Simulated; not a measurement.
# CrClO: which magnetic order is lowest, part 2 of 2

Wanted: the moments of CrClO and the energy of each order that was tried.

Plane-wave spin-polarised DFT; first run at PBE with U = 3.5 eV on Cr d; each input names its own settings.

So far, largest site moment (μB): step 2 (start 1: ferro ++) 2.49.

## Step 3: Order 2, typed as antiferro +−

Level of this step: PBE with U = 3.5 eV on Cr d; plane-wave spin-polarised DFT, collinear, PAW, self-consistent single point; PAW set soft_1.

Opposed moments come next; the k mesh has the same density, so that energies compare.

The shells start from the occupation matrices of the lowest run so far, in the hope that the orders share one orbital state.

Contents of input.yaml:

```yaml
crystal:
  lattice:
    - [3.19007562, 0.0, 0.0]
    - [0.0, 3.86656054, 0.0]
    - [0.0, 0.0, 7.95246044]
  atoms:
    - { symbol: Cr, position: [0.0, 0.0, 0.10604032], spin: 3.0 }
    - { symbol: Cr, position: [0.5, 0.5, 0.89395968], spin: -3.0 }
    - { symbol: Cl, position: [0.0, 0.5, 0.68142194] }
    - { symbol: Cl, position: [0.5, 0.0, 0.31857806] }
    - { symbol: O, position: [0.5, 0.0, 0.9478179] }
    - { symbol: O, position: [0.0, 0.5, 0.0521821] }
magnetization:
  spin_polarized: true
kpoints:
  mp_grid: { grid: [8, 6, 4] }
hamiltonian:
  xc: pbe
  hubbard:
    occupation_matrices:
      a0_more:
        matrix:
          - [0.8576, 0.0, 0.0, -0.2565, 0.0]
          - [0.0, 0.3845, 0.0, 0.0, 0.0]
          - [0.0, 0.0, 0.9817, 0.0, 0.0]
          - [-0.2565, 0.0, 0.0, 0.4833, 0.0]
          - [0.0, 0.0, 0.0, 0.0, 0.9876]
      a0_less:
        matrix:
          - [0.1046, 0.0, 0.0, 0.0581, 0.0]
          - [0.0, 0.2433, 0.0, 0.0, 0.0]
          - [0.0, 0.0, 0.0839, 0.0, 0.0]
          - [0.0581, 0.0, 0.0, 0.2007, 0.0]
          - [0.0, 0.0, 0.0, 0.0, 0.079]
      a1_more:
        matrix:
          - [0.8576, 0.0, 0.0, -0.2565, 0.0]
          - [0.0, 0.3845, 0.0, 0.0, 0.0]
          - [0.0, 0.0, 0.9817, 0.0, 0.0]
          - [-0.2565, 0.0, 0.0, 0.4833, 0.0]
          - [0.0, 0.0, 0.0, 0.0, 0.9876]
      a1_less:
        matrix:
          - [0.1046, 0.0, 0.0, 0.0581, 0.0]
          - [0.0, 0.2433, 0.0, 0.0, 0.0]
          - [0.0, 0.0, 0.0839, 0.0, 0.0]
          - [0.0581, 0.0, 0.0, 0.2007, 0.0]
          - [0.0, 0.0, 0.0, 0.0, 0.079]
    sites:
      - { site: 0, l: d, u_eff: 3.5, starting_ns: [{ spin: up, occupation_matrix: a0_more }, { spin: down, occupation_matrix: a0_less }] }
      - { site: 1, l: d, u_eff: 3.5, starting_ns: [{ spin: up, occupation_matrix: a1_less }, { spin: down, occupation_matrix: a1_more }] }
    projectors: ortho-atomic
  pseudopotentials: { kind: paw, paw: { folder: soft_1 } }
scf:
  occupations: { method: fermi_dirac, width: 0.05 }
  lower_state_search: "off"
checkpoint:
  write: ground.run
  compress: false
  write_wavefunctions: false
  write_every: 100000
```

Started as:

```sh
> dft run input.yaml --threads 4 --pin off --max-ram 15360MiB --backend cpu --events-out ev --progress --plain --runs-dir out
```

Numbers of over 12 decimals in the logs are rounded to 6 here.

What it wrote:

```text
[...]
Crystal: 6 atoms, lattice volume = 98.091 Å³
Basis set: ecut = 420 eV, 1949 PW (Γ)
Bands: 36, of which v1, the nominal top of the filled ones, is band 27 counted from 1 (26 counted from 0)
Symmetry: 4 space group operations
[...]
k-points: 60 of 192 (time reversal used)
[...]
Starting moments: Σ|m| = 6 μB on 2 of 6 sites
Starting magnetic order: antiferromagnet; an inversion exchanges its spin sublattices: spin-degenerate at every k-point
[...]
SCF iter   1: F=—  HF=-10051.223183 eV  |F-HF|=—  |Δ(HF+E_count)|=         —  Δρ=4.73e-2 (↑4.73e-2 ↓4.73e-2)  dr2=2.17e1  dr2_m=5.11e-1  M=0.000 μB ∫|m|=6.855 μB  β_m=1.00  ethr=3.10e-3  ⟨swp⟩=6.9  Hψ=18709  notcnv=0  defer=9
[...]
SCF iter   2: F=—  HF=-10050.646317 eV  |F-HF|=—  |Δ(HF+E_count)|=   5.77e-1  Δρ=2.33e-2 (↑2.33e-2 ↓2.33e-2)  dr2=6.94e0  dr2_m=4.70e-2  M=0.000 μB ∫|m|=6.742 μB  β_m=0.30  ethr=3.10e-3  ⟨swp⟩=3.6  Hψ=9612  notcnv=0  defer=232
[...]
spin=Collinear: Resta preconditioning applied to the charge; magnetization (m = ρ↑ − ρ↓) channel mixes plain (no charge-response kernel on spin).
SCF iter   3: F=—  HF=-10050.111061 eV  |F-HF|=—  |Δ(HF+E_count)|=   5.35e-1  Δρ=1.38e-2 (↑1.38e-2 ↓1.38e-2)  dr2=2.21e0  dr2_m=3.02e-2  M=0.000 μB ∫|m|=6.672 μB  β_m=0.30  ethr=3.10e-3  ⟨swp⟩=3.1  Hψ=8157  notcnv=0  defer=236
[...]
SCF iter  15: F=-10049.876552 eV  HF=-10049.876552 eV  |F-HF|=7.65e-8  |Δ(HF+E_count)|=   3.43e-8  Δρ=7.29e-6 (↑3.11e-6 ↓7.29e-6)  dr2=8.51e-8  dr2_m=7.17e-9  M=0.000 μB ∫|m|=6.424 μB  ethr=1.85e-10  ⟨swp⟩=1.8  Hψ=11664  notcnv=0
SCF 1 converged in 15 iterations: F = -10049.876552 eV  dr2 = 8.51e-8
[...]
SCF converged after 15 iterations
Magnetization: 0.0000 μB (27.0000 up, 27.0000 down)
Absolute magnetization: 6.4367 μB (∫|ρ↑−ρ↓|, with the PAW one-centre terms)
[...]
Per-site moments (μB) at R_I (Å): [(2.460235, 0.816814), (-2.460216, 0.816814), (0.029275, 0.958645), (-0.029278, 0.958645), (-0.015377, 0.816814), (0.015369, 0.816814)]
Free energy (F): -10049.876552 eV
[...]
Internal energy: -10049.876552 eV  (E = F + TS)
E sigma→0 (E₀):  -10049.876552 eV
Fermi energy:    6.795675 eV
[...]
--- Specified on-site occupations, and those of the state reported ---
  electrons in the specified blocks: 8.8124 specified, 8.8112 found
  site 1 (l=d) ↓: largest change of an orbital's occupation 0.0190; electrons 3.6947 specified, 3.6767 found; spectral distance 0.0191
  site 0 (l=d) ↑: largest change of an orbital's occupation 0.0190; electrons 3.6947 specified, 3.6768 found; spectral distance 0.0190
[...]
Occupation matrices written to <dir>
```

The job ended after 13 s (4 threads of Intel Xeon Platinum 8375C at 2.90GHz (Ice Lake), shared host; peak memory 0.67 GiB; 48 s of CPU time).

Site moment by atom:

```csv
atom,site moment (μB)
Cr1,2.46
Cr2,-2.46
Cl3,0.03
Cl4,-0.03
O5,-0.02
O6,0.02
```

The run ends antiferromagnetic, with moments up to 2.46 μB, 5.39 meV an atom above the first run in free energy.

## Step 4: Run 3 (antiferro q=(1/2,0,0) +−+−)

Wavevectors q are in fractions of the reciprocal vectors of the first cell as typed.

The shells start from the occupation matrices of the lowest run so far, in the hope that the orders share one orbital state.

The cell is doubled to 12 atoms to hold this order.

Edit input.yaml of step 3 so:

```diff
@@ -2,3 +2,3 @@
   lattice:
-    - [3.19007562, 0.0, 0.0]
+    - [6.38015124, 0.0, 0.0]
     - [0.0, 3.86656054, 0.0]
@@ -7,7 +7,13 @@
     - { symbol: Cr, position: [0.0, 0.0, 0.10604032], spin: 3.0 }
-    - { symbol: Cr, position: [0.5, 0.5, 0.89395968], spin: -3.0 }
+    - { symbol: Cr, position: [0.5, 0.0, 0.10604032], spin: -3.0 }
+    - { symbol: Cr, position: [0.25, 0.5, 0.89395968], spin: 3.0 }
+    - { symbol: Cr, position: [0.75, 0.5, 0.89395968], spin: -3.0 }
     - { symbol: Cl, position: [0.0, 0.5, 0.68142194] }
-    - { symbol: Cl, position: [0.5, 0.0, 0.31857806] }
-    - { symbol: O, position: [0.5, 0.0, 0.9478179] }
+    - { symbol: Cl, position: [0.5, 0.5, 0.68142194] }
+    - { symbol: Cl, position: [0.25, 0.0, 0.31857806] }
+    - { symbol: Cl, position: [0.75, 0.0, 0.31857806] }
+    - { symbol: O, position: [0.25, 0.0, 0.9478179] }
+    - { symbol: O, position: [0.75, 0.0, 0.9478179] }
     - { symbol: O, position: [0.0, 0.5, 0.0521821] }
+    - { symbol: O, position: [0.5, 0.5, 0.0521821] }
 magnetization:
@@ -15,3 +21,3 @@
 kpoints:
-  mp_grid: { grid: [8, 6, 4] }
+  mp_grid: { grid: [4, 6, 4] }
 hamiltonian:
@@ -50,3 +56,5 @@
       - { site: 0, l: d, u_eff: 3.5, starting_ns: [{ spin: up, occupation_matrix: a0_more }, { spin: down, occupation_matrix: a0_less }] }
-      - { site: 1, l: d, u_eff: 3.5, starting_ns: [{ spin: up, occupation_matrix: a1_less }, { spin: down, occupation_matrix: a1_more }] }
+      - { site: 1, l: d, u_eff: 3.5, starting_ns: [{ spin: up, occupation_matrix: a0_less }, { spin: down, occupation_matrix: a0_more }] }
+      - { site: 2, l: d, u_eff: 3.5, starting_ns: [{ spin: up, occupation_matrix: a1_more }, { spin: down, occupation_matrix: a1_less }] }
+      - { site: 3, l: d, u_eff: 3.5, starting_ns: [{ spin: up, occupation_matrix: a1_less }, { spin: down, occupation_matrix: a1_more }] }
     projectors: ortho-atomic
```

What it wrote:

```text
[...]
Crystal: 12 atoms, lattice volume = 196.181 Å³
Basis set: ecut = 420 eV, 3859 PW (Γ)
Bands: 72, of which v1, the nominal top of the filled ones, is band 54 counted from 1 (53 counted from 0)
Symmetry: 4 space group operations
[...]
k-points: 40 of 96
[...]
Starting moments: Σ|m| = 12 μB on 4 of 12 sites
[...]
Free energy (F): -20099.766956 eV
[...]
Internal energy: -20099.766956 eV  (E = F + TS)
E sigma→0 (E₀):  -20099.766956 eV
Fermi energy:    6.703544 eV
[...]
--- Specified on-site occupations, and those of the state reported ---
  electrons in the specified blocks: 17.6248 specified, 17.6275 found
[...]
Occupation matrices written to <dir>
[key lines of the parts left out:]
SCF converged after 20 iterations
Magnetization: -0.0000 μB (54.0000 up, 54.0000 down)
```

Elapsed: 45 s, on 4 threads; peak memory 1.4 GiB; 2.7 min of CPU time.

Site moment by atom:

| atom | site moment (μB) |
| --- | --- |
| Cr1 | 2.46 |
| Cr2 | -2.46 |
| Cr3 | 2.46 |
| Cr4 | -2.46 |
| Cl5 | 0.00 |
| Cl6 | 0.00 |
| Cl7 | 0.00 |
| Cl8 | 0.00 |
| O9 | -0.02 |
| O10 | 0.02 |
| O11 | -0.02 |
| O12 | 0.02 |

The run ends antiferromagnetic, with moments up to 2.46 μB, 4.24 meV an atom above the first run in free energy.

## Step 5: Order 4, typed as antiferro q=(0,1/2,0) +−+−

A self-consistent run from these starting moments shows which magnetic state they lead to.

To compare like with like, the orbital state of the lowest run so far is carried over.

The cell is doubled to 12 atoms to hold this order.

This run holds the same structure in another cell (a 6.380 → 3.190 Å, b 3.867 → 7.733 Å).

input.yaml, the sections that differ from step 4:

```yaml
crystal:
  lattice:
    - [3.19007562, 0.0, 0.0]
    - [0.0, 7.73312108, 0.0]
    - [0.0, 0.0, 7.95246044]
  atoms:
    - { symbol: Cr, position: [0.0, 0.0, 0.10604032], spin: 3.0 }
    - { symbol: Cr, position: [0.0, 0.5, 0.10604032], spin: -3.0 }
    - { symbol: Cr, position: [0.5, 0.25, 0.89395968], spin: 3.0 }
    - { symbol: Cr, position: [0.5, 0.75, 0.89395968], spin: -3.0 }
    - { symbol: Cl, position: [0.0, 0.25, 0.68142194] }
    - { symbol: Cl, position: [0.0, 0.75, 0.68142194] }
    - { symbol: Cl, position: [0.5, 0.0, 0.31857806] }
    - { symbol: Cl, position: [0.5, 0.5, 0.31857806] }
    - { symbol: O, position: [0.5, 0.0, 0.9478179] }
    - { symbol: O, position: [0.5, 0.5, 0.9478179] }
    - { symbol: O, position: [0.0, 0.25, 0.0521821] }
    - { symbol: O, position: [0.0, 0.75, 0.0521821] }
kpoints:
  mp_grid: { grid: [8, 3, 4] }
# magnetization, hamiltonian, scf, checkpoint: as in step 4
```

What it wrote:

```text
[...]
Crystal: 12 atoms, lattice volume = 196.181 Å³
Basis set: ecut = 420 eV, 3849 PW (Γ)
Bands: 72, of which v1, the nominal top of the filled ones, is band 54 counted from 1 (53 counted from 0)
Symmetry: 4 space group operations
[...]
k-points: 35 of 96
[...]
Starting moments: Σ|m| = 12 μB on 4 of 12 sites
[...]
Free energy (F): -20099.694872 eV
[...]
Internal energy: -20099.694872 eV  (E = F + TS)
E sigma→0 (E₀):  -20099.694872 eV
Fermi energy:    6.753321 eV
[...]
--- Specified on-site occupations, and those of the state reported ---
  electrons in the specified blocks: 17.6248 specified, 17.6143 found
[...]
Occupation matrices written to <dir>
[key lines of the parts left out:]
SCF converged after 15 iterations
Magnetization: 0.0000 μB (54.0000 up, 54.0000 down)
```

It took 13 s on 4 threads; peak memory 1.2 GiB.

The run ends antiferromagnetic, with moments up to 2.45 μB, 10.2 meV an atom above the first run in free energy.

## Step 6: Ranking

Lowest of the starts tried; no proof of the ground state. Ranking, by row:

| typed order | final state | order kept | energy over the lowest (meV an atom) | energy (meV a magnetic atom) | largest moment (μB) | net moment (μB a cell) | atoms |
| --- | --- | --- | --- | --- | --- | --- | --- |
| ferro ++ | ferromagnetic | yes | 0 | 0 | 2.489 | 6 | 6 |
| antiferro q=(1/2,0,0) +-+- | antiferromagnetic | yes | 4.24 | 12.72 | 2.464 | 0 | 12 |
| antiferro +- | antiferromagnetic | yes | 5.394 | 16.18 | 2.46 | 0 | 6 |
| antiferro q=(0,1/2,0) +-+- | antiferromagnetic | yes | 10.25 | 30.74 | 2.451 | 0 | 12 |

## Step 7: Against a Heisenberg model

Couplings from a run on the lowest state (constrained moments), the nearest shells, then any above a tenth of the largest J:

```csv
pair,distance (Å),mean J (meV),range within the shell (meV)
Cr–Cr,3.02,2.61,0
Cr–Cr,3.19,1.54,0
Cr–Cr,3.87,6.02,0
Cr–Cr,5.01,0.0285,0
Cr–Cr,5.43,0.00225,0
Cr–Cr,6.25,0.0433,0
Cr–Cr,6.38,-0.257,0
Cr–Cr,6.75,0.00984,0
```

With E = −Σ J e·e over ordered pairs, summed pair by pair out to 11.63 Å, the orders cost (meV a magnetic atom):

```csv
typed order,self-consistent,from the couplings
ferro ++,0.0,0.0
"antiferro q=(1/2,0,0) +-+-",12.7,17.1
antiferro +-,16.2,21.4
"antiferro q=(0,1/2,0) +-+-",30.7,35.0
```

## Step 8: Outcome

```yaml
lowest_state_found: ferromagnetic (typed ferro ++)
largest_site_moment_in_that_state: 2.49 μB
net_moment_a_cell_in_that_state: 6 μB
next_state: antiferromagnetic, 12.7 meV a magnetic atom higher
```

Of the runs that finished, the ferromagnetic state from the start «ferro ++» lies lowest, with moments up to 2.49 μB, 13 meV a magnetic atom below the next, an antiferromagnetic state. The moments on Cr change by no more than 2 % between the orders, so they keep their size. The couplings rank the orders as the self-consistent runs do; the largest miss is 5.24 meV, on an order at 16.2 meV.

To bear in mind: Only 4 distinct end states were reached, which is no proof of the ground state: further patterns and wavevectors are not in the ranking. The cell is a computed entry of a database, at its computed volume; whether it is the phase that this substance takes at low temperature was not checked, so the results belong to this structure alone.

[Logs and program files are shortened in this print: banners, set-up blocks, solver, clock and traceback lines can be left out without a mark of their own.]

[Logs are printed without paths, hosts, clocks, repeated set-up lines and the standing remarks that a program may print on its own settings, such as how far it seeks lower states.]

[Hosts, paths, dates, database ids (printed as entryN), source tags and the programs' standing remarks are cut or masked in the printed files.]

[Where a cell is said to come from a database of computed structures, the database is the Materials Project.]
